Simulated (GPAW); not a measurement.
**BaTi2As2O (P4/mmm): the Ti K absorption edge**

What does one-electron theory with a core hole give for the Ti K edge of BaTi2As2O (P4/mmm)?

Method: X-ray absorption from dipole matrix elements to empty bands, plane-wave PAW LDA+U, in GPAW 26.7.0.

This is a report of a sequence of runs, with most program output left out.

## (1) The structure

It takes space group P4/mmm (No. 123, tetragonal). The conventional cell has a = 4.065 Å, b = 4.065 Å, c = 7.367 Å, α = 90.00°, β = 90.00°, γ = 90.00°. Nearest to Ba lie 8 As at 3.44 Å and 2 O at 3.68 Å. As has 4 Ti at 2.71 Å and 4 O at 3.39 Å and 4 Ba at 3.44 Å nearest. Nearest to Ti lie 2 O at 2.03 Å and 4 As at 2.71 Å. Nearest to O lie 4 Ti at 2.03 Å and 8 As at 3.39 Å and 2 Ba at 3.68 Å. Farther neighbours and most contacts between anions are not listed.

As a file:

```xyz
6
Lattice="4.0650 0.0000 0.0000 0.0000 4.0650 0.0000 0.0000 0.0000 7.3674" Properties=species:S:1:pos:R:3 pbc="T T T"
Ba    2.0325    2.0325    3.6837
As    0.0000    0.0000    5.5771
As    0.0000    0.0000    1.7903
Ti    2.0325    0.0000    0.0000
Ti    0.0000    2.0325    0.0000
O     2.0325    2.0325    0.0000
```

## (2) The field without a hole

The ground state comes first: it tells whether the system has a gap, which decides how the excited electron is treated.

Input file scf.py:

```python
import numpy as np
from ase import Atoms
from ase.parallel import parprint, paropen
from gpaw import GPAW, PW, FermiDirac, Mixer, MixerDif, setup_paths
from gpaw.test import gen
setup_paths.insert(0, '.')
gen('Ti', name='nch1s', xcname='LDA', corehole=(1, 0, 0), write_xml=True)
from gpaw.mpi import world
world.barrier()

atoms = Atoms('BaAs2Ti2O',
    cell=[[4.064971, 0, 0],
     [0, 4.064971, 0],
     [0, 0, 7.367393]],
    scaled_positions=[[0.5, 0.5, 0.5],
     [0, 0, 0.756995],
     [0, 0, 0.243005],
     [0.5, 0, 0],
     [0, 0.5, 0],
     [0.5, 0.5, 0]],
    pbc=True)
atoms.calc = calc = GPAW(legacy_gpaw=True, mode=PW(500), xc='LDA', setups={'Ti': ':d,3', 3: 'nch1s:d,3'},
    kpts={'size': (6, 6, 4), 'gamma': True}, occupations=FermiDirac(0.05),
    charge=0, mixer=Mixer(0.05, 8, 50), maxiter=150,
    convergence={'density': 0.0001}, txt='scf.txt')
energy = atoms.get_potential_energy() + calc.get_reference_energy()
ef = calc.get_fermi_level()
out = dict(energy=energy, fermi=ef, forces=atoms.get_forces().tolist())
parprint(f'all-electron energy {energy:.4f} eV, Fermi level {ef:.4f} eV')
ev = np.array([[calc.get_eigenvalues(k, s) for k in range(len(calc.get_ibz_k_points()))] for s in range(calc.get_number_of_spins())])
out['homo'], out['lumo'], out['counts'] = ev[ev < ef].max(), ev[ev > ef].min(), sorted(set((ev < ef).sum((0, 2)).tolist()))
out['filled'] = (ev[:, 0] < ef).sum(1).tolist()
import json
with paropen('out.json', 'w') as f:
    json.dump(out, f)
```

Launch:

```
$ OMP_NUM_THREADS=1 mpirun -n 4 gpaw python scf.py
```

The job ended after 38 s (4 MPI ranks of Intel Xeon 6975P-C (Granite Rapids), shared host; peak memory 0.26 GiB; 2.5 min of CPU time).

The mesh shows no gap, so the system is treated as a metal and the core electron is put at the Fermi level (neutral cell).

## (3) Spectrum without a core hole, Ti atom 4

This cheap baseline ignores the attraction of the hole: it shows the absorber's empty states as they are in the ground state. The data set with a hole of occupation 0 only carries the core orbital.

The absorber has 2 O at 2.03 Å (linear, site symmetry mmm).

Input file xas.py:

```python
import numpy as np
from ase import Atoms
from ase.parallel import parprint, paropen
from gpaw import GPAW, PW, FermiDirac, Mixer, MixerDif, setup_paths
from gpaw.test import gen
setup_paths.insert(0, '.')
gen('Ti', name='nch1s', xcname='LDA', corehole=(1, 0, 0), write_xml=True)
from gpaw.mpi import world
world.barrier()

atoms = Atoms('BaAs2Ti2O',
    cell=[[4.064971, 0, 0],
     [0, 4.064971, 0],
     [0, 0, 7.367393]],
    scaled_positions=[[0.5, 0.5, 0.5],
     [0, 0, 0.756995],
     [0, 0, 0.243005],
     [0.5, 0, 0],
     [0, 0.5, 0],
     [0.5, 0.5, 0]],
    pbc=True)
atoms.calc = calc = GPAW(legacy_gpaw=True, mode=PW(500), xc='LDA', setups={'Ti': ':d,3', 3: 'nch1s:d,3'},
    kpts={'size': (8, 8, 5), 'gamma': True}, occupations=FermiDirac(0.1),
    charge=0, mixer=Mixer(0.05, 8, 50), maxiter=150,
    convergence={'density': 0.0001}, txt='scf.txt')
energy = atoms.get_potential_energy() + calc.get_reference_energy()
ef = calc.get_fermi_level()
out = dict(energy=energy, fermi=ef, forces=atoms.get_forces().tolist())
parprint(f'all-electron energy {energy:.4f} eV, Fermi level {ef:.4f} eV')
ev = np.array([[calc.get_eigenvalues(k, s) for k in range(len(calc.get_ibz_k_points()))] for s in range(calc.get_number_of_spins())])
out['homo'], out['lumo'], out['counts'] = ev[ev < ef].max(), ev[ev > ef].min(), sorted(set((ev < ef).sum((0, 2)).tolist()))
out['filled'] = (ev[:, 0] < ef).sum(1).tolist()

from ase.units import Ha
from gpaw.xas import dipole_matrix_elements
nb = int(calc.get_number_of_electrons() / 2) + 85
top, nb = nb, nb + 8 + nb // 12
nscf = calc.fixed_density(kpts={'size': (4, 4, 3), 'gamma': True}, nbands=nb,
    convergence={'bands': top, 'eigenstates': 1e-5}, maxiter=60, txt='nscf.txt')
cell = atoms.cell.array
ops = [cell.T @ U.T @ np.linalg.inv(cell.T) for U in nscf.wfs.kd.symmetry.op_scc]
E = np.arange(-25, 34, 0.1)
fwhm = np.interp(E, [4, 25], [0.94, 3.5])
Y, X, zero, highest = 0, 0, 1e9, 1e9
for spin in range(nscf.get_number_of_spins()):
    wfs = nscf.wfs
    A = dipole_matrix_elements(wfs.setups[3])
    eps = np.zeros((wfs.kd.nibzkpts, nb))
    d = np.zeros((3, A.shape[1], wfs.kd.nibzkpts, nb), complex)
    for kpt in wfs.kpt_u:
        if kpt.s == spin and 3 in kpt.P_ani:
            eps[kpt.k] = kpt.eps_n * Ha
            d[:, :, kpt.k] = (kpt.weight * wfs.nspins / 2) ** 0.5 * np.inner(A, kpt.P_ani[3])
    world.sum(eps)
    world.sum(d)
    T = np.einsum('amkn,bmkn->abkn', d, d.conj()).real
    T = sum(np.einsum('ai,ijkn,bj->abkn', R, T, R) for R in ops) / len(ops)
    empty = eps > ef
    zero, highest = min(zero, eps[empty].min()), min(highest, eps[:, top - 1].min())
    lines = [(eps, T, empty)] if spin == 0 else lines + [(eps, T, empty)]
for eps, T, empty in lines:
    f = np.einsum('aakn->akn', T).reshape(3, -1)
    x = eps.ravel() - zero
    w = np.interp(x, E, fwhm) / 2.35482
    g = np.exp(-0.5 * ((E[:, None] - x) / w) ** 2) / (w * (2 * np.pi) ** 0.5)
    Y = Y + (f * empty.ravel()) @ g.T
    X = X + (f * ~empty.ravel()) @ g.T
out.update(E=E.round(2).tolist(), xas=Y.tolist(), xes=X.tolist(), zero=zero, valid=highest - zero, nk=len(eps), nb=nb)
for i in range(0, len(E), 10):
    parprint(f'{E[i]:7.2f}', *(f'{v:10.3e}' for v in Y[:, i]))
import json
with paropen('out.json', 'w') as f:
    json.dump(out, f)
```

Launch:

```
$ OMP_NUM_THREADS=1 mpirun -n 4 gpaw python xas.py
```

The job ended after 77 s (4 MPI ranks; peak memory 0.37 GiB).

The Ti K spectrum, Ti atom 4, no core hole (energy from the lowest empty level; intensity scaled to a mean of 1 over the first 20 eV; polarised curves are means over the symmetry-equivalent atoms):

| E (eV) | isotropic | ε ⊥ c | ε ∥ c |
| --- | --- | --- | --- |
| -2.00 | 0.00 | 0.00 | 0.00 |
| -1.25 | 0.00 | 0.00 | 0.00 |
| -0.50 | 0.04 | 0.04 | 0.02 |
| 0.25 | 0.13 | 0.17 | 0.06 |
| 1.00 | 0.22 | 0.26 | 0.14 |
| 1.75 | 0.20 | 0.19 | 0.21 |
| 2.50 | 0.26 | 0.24 | 0.31 |
| 3.25 | 0.33 | 0.22 | 0.55 |
| 4.00 | 0.50 | 0.34 | 0.81 |
| 4.75 | 0.73 | 0.55 | 1.10 |
| 5.50 | 0.54 | 0.40 | 0.80 |
| 6.25 | 0.53 | 0.46 | 0.65 |
| 7.00 | 0.90 | 0.68 | 1.34 |
| 7.75 | 1.31 | 0.99 | 1.94 |
| 8.50 | 1.43 | 1.19 | 1.90 |
| 9.25 | 1.34 | 1.18 | 1.68 |
| 10.00 | 1.27 | 1.09 | 1.63 |
| 10.75 | 1.26 | 1.14 | 1.50 |
| 11.50 | 1.42 | 1.37 | 1.53 |
| 12.25 | 1.44 | 1.42 | 1.48 |
| 13.00 | 1.33 | 1.34 | 1.31 |
| 13.75 | 1.27 | 1.34 | 1.15 |
| 14.50 | 1.31 | 1.42 | 1.08 |
| 15.25 | 1.33 | 1.45 | 1.11 |
| 16.00 | 1.31 | 1.39 | 1.15 |
| 16.75 | 1.30 | 1.36 | 1.17 |
| 17.50 | 1.28 | 1.35 | 1.13 |
| 18.25 | 1.28 | 1.37 | 1.10 |
| 19.00 | 1.32 | 1.43 | 1.10 |
| 19.75 | 1.34 | 1.45 | 1.10 |
| 20.50 | 1.28 | 1.39 | 1.06 |
| 21.25 | 1.20 | 1.29 | 1.00 |
| 22.00 | 1.15 | 1.23 | 0.98 |
| 22.75 | 1.13 | 1.20 | 0.98 |
| 23.50 | 1.10 | 1.15 | 0.99 |
| 24.25 | 1.05 | 1.07 | 1.00 |
| 25.00 | 1.01 | 1.02 | 1.01 |
| 25.75 | 1.01 | 1.01 | 1.01 |
| 26.50 | 1.04 | 1.05 | 1.00 |
| 27.25 | 1.07 | 1.11 | 1.00 |
| 28.00 | 1.09 | 1.14 | 1.00 |
| 28.75 | 1.10 | 1.15 | 1.00 |
| 29.50 | 1.08 | 1.13 | 0.99 |
| 30.25 | 1.05 | 1.09 | 0.97 |
| 31.00 | 1.02 | 1.06 | 0.94 |
| 31.75 | 1.00 | 1.04 | 0.94 |

Main maxima below 30 eV (height): 1.0 eV (0.22), 4.8 eV (0.74), 8.4 eV (1.43), 11.9 eV (1.46), 15.1 eV (1.33), 19.5 eV (1.34) and 28.6 eV (1.10). A K edge sees empty p states. The weak features of the first eV are p character mixed into the empty d bands; the main 4p edge lies above them.

The same matrix elements for filled bands give the Ti K emission of Ti atom 4 (ground-state approximation; energy from the lowest empty level, largest value 1):

| E (eV) | emission |
| --- | --- |
| -24.00 | 0.00 |
| -23.25 | 0.00 |
| -22.50 | 0.00 |
| -21.75 | 0.00 |
| -21.00 | 0.00 |
| -20.25 | 0.22 |
| -19.50 | 0.66 |
| -18.75 | 0.15 |
| -18.00 | 0.00 |
| -17.25 | 0.00 |
| -16.50 | 0.00 |
| -15.75 | 0.00 |
| -15.00 | 0.00 |
| -14.25 | 0.01 |
| -13.50 | 0.01 |
| -12.75 | 0.00 |
| -12.00 | 0.00 |
| -11.25 | 0.13 |
| -10.50 | 0.38 |
| -9.75 | 0.10 |
| -9.00 | 0.00 |
| -8.25 | 0.00 |
| -7.50 | 0.10 |
| -6.75 | 0.66 |
| -6.00 | 0.95 |
| -5.25 | 0.58 |
| -4.50 | 0.09 |
| -3.75 | 0.30 |
| -3.00 | 0.62 |
| -2.25 | 0.60 |
| -1.50 | 0.35 |
| -0.75 | 0.17 |
| 0.00 | 0.06 |
| 0.75 | 0.00 |
| 1.50 | 0.00 |
| 2.25 | 0.00 |
| 3.00 | 0.00 |

Emission maxima: -19.6 eV (0.68), -10.6 eV (0.38), -5.8 eV (1.00) and -2.8 eV (0.67).

## (4) Supercell without a hole, the energy reference

The photon energy needs a difference of total energies, so the cell and mesh of the coming hole run are first run without a hole.

Changes to scf.py since step 2:

```diff
@@ -10,15 +10,33 @@
 
-atoms = Atoms('BaAs2Ti2O',
-    cell=[[4.064971, 0, 0],
-     [0, 4.064971, 0],
-     [0, 0, 7.367393]],
-    scaled_positions=[[0.5, 0.5, 0.5],
-     [0, 0, 0.756995],
-     [0, 0, 0.243005],
-     [0.5, 0, 0],
-     [0, 0.5, 0],
-     [0.5, 0.5, 0]],
+atoms = Atoms('Ba4As8Ti8O4',
+    cell=[[0, 8.129942, 0],
+     [-8.129942, 0, 0],
+     [4.064971, 4.064971, 7.367393]],
+    scaled_positions=[[0, 0, 0.5],
+     [0, 0.5, 0.5],
+     [0.5, 0, 0.5],
+     [0.5, 0.5, 0.5],
+     [0.6215025, 0.3784975, 0.756995],
+     [0.6215025, 0.8784975, 0.756995],
+     [0.1215025, 0.3784975, 0.756995],
+     [0.1215025, 0.8784975, 0.756995],
+     [0.8784975, 0.1215025, 0.243005],
+     [0.8784975, 0.6215025, 0.243005],
+     [0.3784975, 0.1215025, 0.243005],
+     [0.3784975, 0.6215025, 0.243005],
+     [0, 0.75, 0],
+     [0, 0.25, 0],
+     [0.5, 0.75, 0],
+     [0.5, 0.25, 0],
+     [0.25, 0, 0],
+     [0.25, 0.5, 0],
+     [0.75, 0, 0],
+     [0.75, 0.5, 0],
+     [0.25, 0.75, 0],
+     [0.25, 0.25, 0],
+     [0.75, 0.75, 0],
+     [0.75, 0.25, 0]],
     pbc=True)
-atoms.calc = calc = GPAW(legacy_gpaw=True, mode=PW(500), xc='LDA', setups={'Ti': ':d,3', 3: 'nch1s:d,3'},
-    kpts={'size': (6, 6, 4), 'gamma': True}, occupations=FermiDirac(0.05),
+atoms.calc = calc = GPAW(legacy_gpaw=True, mode=PW(500), xc='LDA', setups={'Ti': ':d,3', 12: 'nch1s:d,3'},
+    kpts={'size': (3, 3, 3), 'gamma': True}, occupations=FermiDirac(0.1),
     charge=0, mixer=Mixer(0.05, 8, 50), maxiter=150,
```

Launch:

```
$ OMP_NUM_THREADS=1 mpirun -n 4 gpaw python scf.py
```

The job ended after 3.5 min (4 MPI ranks; peak memory 0.62 GiB).

Reference energy: -1569448.439 eV with the cores included.

## (5) Spectrum with XCH, Ti atom 4

The holes are 8.1 Å apart. In GPAW the data set carries the hole's charge, so charge=0 means a charged cell and charge=-1 a neutral one. The excited electron is kept in the cell, where it fills the lowest empty states and screens the hole. After the field has converged, empty bands are computed with the density fixed and the dipole matrix elements are summed.

Changes to xas.py since step 3:

```diff
@@ -6,3 +6,3 @@
 setup_paths.insert(0, '.')
-gen('Ti', name='nch1s', xcname='LDA', corehole=(1, 0, 0), write_xml=True)
+gen('Ti', name='fch1s', xcname='LDA', corehole=(1, 0, 1), write_xml=True)
 from gpaw.mpi import world
@@ -10,16 +10,34 @@
 
-atoms = Atoms('BaAs2Ti2O',
-    cell=[[4.064971, 0, 0],
-     [0, 4.064971, 0],
-     [0, 0, 7.367393]],
-    scaled_positions=[[0.5, 0.5, 0.5],
-     [0, 0, 0.756995],
-     [0, 0, 0.243005],
-     [0.5, 0, 0],
-     [0, 0.5, 0],
-     [0.5, 0.5, 0]],
+atoms = Atoms('Ba4As8Ti8O4',
+    cell=[[0, 8.129942, 0],
+     [-8.129942, 0, 0],
+     [4.064971, 4.064971, 7.367393]],
+    scaled_positions=[[0, 0, 0.5],
+     [0, 0.5, 0.5],
+     [0.5, 0, 0.5],
+     [0.5, 0.5, 0.5],
+     [0.6215025, 0.3784975, 0.756995],
+     [0.6215025, 0.8784975, 0.756995],
+     [0.1215025, 0.3784975, 0.756995],
+     [0.1215025, 0.8784975, 0.756995],
+     [0.8784975, 0.1215025, 0.243005],
+     [0.8784975, 0.6215025, 0.243005],
+     [0.3784975, 0.1215025, 0.243005],
+     [0.3784975, 0.6215025, 0.243005],
+     [0, 0.75, 0],
+     [0, 0.25, 0],
+     [0.5, 0.75, 0],
+     [0.5, 0.25, 0],
+     [0.25, 0, 0],
+     [0.25, 0.5, 0],
+     [0.75, 0, 0],
+     [0.75, 0.5, 0],
+     [0.25, 0.75, 0],
+     [0.25, 0.25, 0],
+     [0.75, 0.75, 0],
+     [0.75, 0.25, 0]],
     pbc=True)
-atoms.calc = calc = GPAW(legacy_gpaw=True, mode=PW(500), xc='LDA', setups={'Ti': ':d,3', 3: 'nch1s:d,3'},
-    kpts={'size': (8, 8, 5), 'gamma': True}, occupations=FermiDirac(0.1),
-    charge=0, mixer=Mixer(0.05, 8, 50), maxiter=150,
+atoms.calc = calc = GPAW(legacy_gpaw=True, mode=PW(500), xc='LDA', setups={'Ti': ':d,3', 12: 'fch1s:d,3'},
+    kpts={'size': (3, 3, 3), 'gamma': True}, occupations=FermiDirac(0.1),
+    charge=-1, mixer=Mixer(0.05, 8, 50), maxiter=150,
     convergence={'density': 0.0001}, txt='scf.txt')
@@ -35,5 +53,5 @@
 from gpaw.xas import dipole_matrix_elements
-nb = int(calc.get_number_of_electrons() / 2) + 85
+nb = int(calc.get_number_of_electrons() / 2) + 331
 top, nb = nb, nb + 8 + nb // 12
-nscf = calc.fixed_density(kpts={'size': (4, 4, 3), 'gamma': True}, nbands=nb,
+nscf = calc.fixed_density(kpts={'size': (3, 3, 3), 'gamma': True}, nbands=nb,
     convergence={'bands': top, 'eigenstates': 1e-5}, maxiter=60, txt='nscf.txt')
@@ -41,3 +59,3 @@
 ops = [cell.T @ U.T @ np.linalg.inv(cell.T) for U in nscf.wfs.kd.symmetry.op_scc]
-E = np.arange(-25, 34, 0.1)
+E = np.arange(-6, 34, 0.1)
 fwhm = np.interp(E, [4, 25], [0.94, 3.5])
@@ -46,3 +64,3 @@
     wfs = nscf.wfs
-    A = dipole_matrix_elements(wfs.setups[3])
+    A = dipole_matrix_elements(wfs.setups[12])
     eps = np.zeros((wfs.kd.nibzkpts, nb))
@@ -50,5 +68,5 @@
     for kpt in wfs.kpt_u:
-        if kpt.s == spin and 3 in kpt.P_ani:
+        if kpt.s == spin and 12 in kpt.P_ani:
             eps[kpt.k] = kpt.eps_n * Ha
-            d[:, :, kpt.k] = (kpt.weight * wfs.nspins / 2) ** 0.5 * np.inner(A, kpt.P_ani[3])
+            d[:, :, kpt.k] = (kpt.weight * wfs.nspins / 2) ** 0.5 * np.inner(A, kpt.P_ani[12])
     world.sum(eps)
```

Launch:

```
$ OMP_NUM_THREADS=1 mpirun -n 4 gpaw python xas.py
```

It took 10 min on 4 MPI ranks; peak memory 1.2 GiB.

The Ti K spectrum, Ti atom 4, excited-electron core hole (neutral cell) (energy from the lowest empty level; intensity scaled to a mean of 1 over the first 20 eV; polarised curves are means over the symmetry-equivalent atoms):

| E (eV) | isotropic | ε ⊥ c | ε ∥ c |
| --- | --- | --- | --- |
| -2.0 | 0.00 | 0.00 | 0.00 |
| -1.5 | 0.00 | 0.00 | 0.00 |
| -1.0 | 0.00 | 0.00 | 0.00 |
| -0.5 | 0.02 | 0.02 | 0.01 |
| 0.0 | 0.08 | 0.10 | 0.03 |
| 0.5 | 0.17 | 0.21 | 0.08 |
| 1.0 | 0.22 | 0.25 | 0.17 |
| 1.5 | 0.21 | 0.19 | 0.26 |
| 2.0 | 0.22 | 0.20 | 0.24 |
| 2.5 | 0.22 | 0.21 | 0.24 |
| 3.0 | 0.23 | 0.20 | 0.29 |
| 3.5 | 0.32 | 0.23 | 0.50 |
| 4.0 | 0.52 | 0.35 | 0.86 |
| 4.5 | 0.67 | 0.48 | 1.05 |
| 5.0 | 0.66 | 0.47 | 1.04 |
| 5.5 | 0.51 | 0.36 | 0.82 |
| 6.0 | 0.51 | 0.38 | 0.78 |
| 6.5 | 0.72 | 0.56 | 1.04 |
| 7.0 | 0.94 | 0.74 | 1.34 |
| 7.5 | 1.08 | 0.89 | 1.46 |
| 8.0 | 1.20 | 1.03 | 1.54 |
| 8.5 | 1.34 | 1.14 | 1.75 |
| 9.0 | 1.45 | 1.19 | 1.98 |
| 9.5 | 1.46 | 1.18 | 2.03 |
| 10.0 | 1.39 | 1.16 | 1.87 |
| 10.5 | 1.34 | 1.20 | 1.62 |
| 11.0 | 1.35 | 1.30 | 1.45 |
| 11.5 | 1.39 | 1.39 | 1.39 |
| 12.0 | 1.39 | 1.43 | 1.32 |
| 12.5 | 1.34 | 1.39 | 1.23 |
| 13.0 | 1.27 | 1.32 | 1.16 |
| 13.5 | 1.24 | 1.29 | 1.15 |
| 14.0 | 1.27 | 1.33 | 1.14 |
| 14.5 | 1.33 | 1.44 | 1.12 |
| 15.0 | 1.40 | 1.54 | 1.11 |
| 15.5 | 1.43 | 1.59 | 1.11 |
| 16.0 | 1.42 | 1.57 | 1.14 |
| 16.5 | 1.39 | 1.50 | 1.16 |
| 17.0 | 1.35 | 1.44 | 1.17 |
| 17.5 | 1.31 | 1.39 | 1.15 |
| 18.0 | 1.28 | 1.36 | 1.10 |
| 18.5 | 1.25 | 1.35 | 1.04 |
| 19.0 | 1.23 | 1.36 | 0.99 |
| 19.5 | 1.23 | 1.36 | 0.97 |
| 20.0 | 1.23 | 1.36 | 0.99 |
| 20.5 | 1.24 | 1.35 | 1.02 |
| 21.0 | 1.23 | 1.32 | 1.05 |
| 21.5 | 1.21 | 1.29 | 1.05 |
| 22.0 | 1.17 | 1.25 | 1.02 |
| 22.5 | 1.12 | 1.19 | 0.99 |
| 23.0 | 1.08 | 1.13 | 0.96 |
| 23.5 | 1.03 | 1.08 | 0.95 |
| 24.0 | 1.00 | 1.03 | 0.95 |
| 24.5 | 0.98 | 1.00 | 0.96 |
| 25.0 | 0.98 | 0.98 | 0.97 |
| 25.5 | 0.98 | 0.98 | 0.98 |
| 26.0 | 0.99 | 1.00 | 0.98 |
| 26.5 | 1.01 | 1.02 | 0.99 |
| 27.0 | 1.02 | 1.04 | 0.99 |
| 27.5 | 1.03 | 1.05 | 0.98 |
| 28.0 | 1.03 | 1.06 | 0.97 |
| 28.5 | 1.03 | 1.07 | 0.96 |
| 29.0 | 1.03 | 1.07 | 0.96 |
| 29.5 | 1.03 | 1.06 | 0.96 |
| 30.0 | 1.02 | 1.06 | 0.96 |
| 30.5 | 1.02 | 1.04 | 0.96 |
| 31.0 | 1.00 | 1.03 | 0.95 |
| 31.5 | 0.99 | 1.01 | 0.94 |
| 32.0 | 0.97 | 1.00 | 0.92 |

Main maxima below 30 eV (height): 4.7 eV (0.69), 9.3 eV (1.47), 11.8 eV (1.40), 15.6 eV (1.43) and 28.3 eV (1.03). A K edge sees empty p states, which here mix into the lowest empty bands, so that weight starts at the zero.

The total-energy difference is 4970.81 eV. One term is added: -22.68 eV, since the hole is spin-paired here and a spin-polarised one costs that much less in the free atom (computed apart). The photon energy is then 4948.13 eV. The tabulated edge of the element is 4966 eV. The functional leaves an error in such absolute values: in the free atom LDA prices this hole 13.2 eV below PBE (computed apart), and PBE is itself good to a few eV.

## (6) Cell without a hole, the energy reference

The cell and mesh change for the next run, so it gets a reference energy of its own.

Input file scf.py:

```python
import numpy as np
from ase import Atoms
from ase.parallel import parprint, paropen
from gpaw import GPAW, PW, FermiDirac, Mixer, MixerDif, setup_paths
from gpaw.test import gen
setup_paths.insert(0, '.')
gen('Ti', name='nch1s', xcname='LDA', corehole=(1, 0, 0), write_xml=True)
from gpaw.mpi import world
world.barrier()

atoms = Atoms('BaAs2Ti2O',
    cell=[[4.064971, 0, 0],
     [0, 4.064971, 0],
     [0, 0, 7.367393]],
    scaled_positions=[[0.5, 0.5, 0.5],
     [0, 0, 0.756995],
     [0, 0, 0.243005],
     [0.5, 0, 0],
     [0, 0.5, 0],
     [0.5, 0.5, 0]],
    pbc=True)
atoms.calc = calc = GPAW(legacy_gpaw=True, mode=PW(500), xc='LDA', setups={'Ti': ':d,3', 3: 'nch1s:d,3'},
    kpts={'size': (4, 4, 3), 'gamma': True}, occupations=FermiDirac(0.1),
    charge=0, mixer=Mixer(0.05, 8, 50), maxiter=150,
    convergence={'density': 0.0001}, txt='scf.txt')
energy = atoms.get_potential_energy() + calc.get_reference_energy()
ef = calc.get_fermi_level()
out = dict(energy=energy, fermi=ef, forces=atoms.get_forces().tolist())
parprint(f'all-electron energy {energy:.4f} eV, Fermi level {ef:.4f} eV')
ev = np.array([[calc.get_eigenvalues(k, s) for k in range(len(calc.get_ibz_k_points()))] for s in range(calc.get_number_of_spins())])
out['homo'], out['lumo'], out['counts'] = ev[ev < ef].max(), ev[ev > ef].min(), sorted(set((ev < ef).sum((0, 2)).tolist()))
out['filled'] = (ev[:, 0] < ef).sum(1).tolist()
import json
with paropen('out.json', 'w') as f:
    json.dump(out, f)
```

Launch:

```
$ OMP_NUM_THREADS=1 mpirun -n 4 gpaw python scf.py
```

The job ended after 19 s (4 MPI ranks; peak memory 0.24 GiB).

(Part 1 of 2 ends here.)

[Logs are printed without paths, hosts, clocks, repeated set-up lines and the standing remarks that a program may print on its own settings, such as how far it seeks lower states.]

[Hosts, paths, dates, database ids (printed as entryN), source tags and the programs' standing remarks are cut or masked in the printed files.]

[Lists of maxima count a maximum above −3 eV only where it reaches 4 % of the highest in the window and stands out from its surroundings by 2 % of it (1.5 % where it reaches 55 %); shoulders and weaker maxima are passed over, and of the rest the first, up to two pre-edge ones and the few strongest are named.]
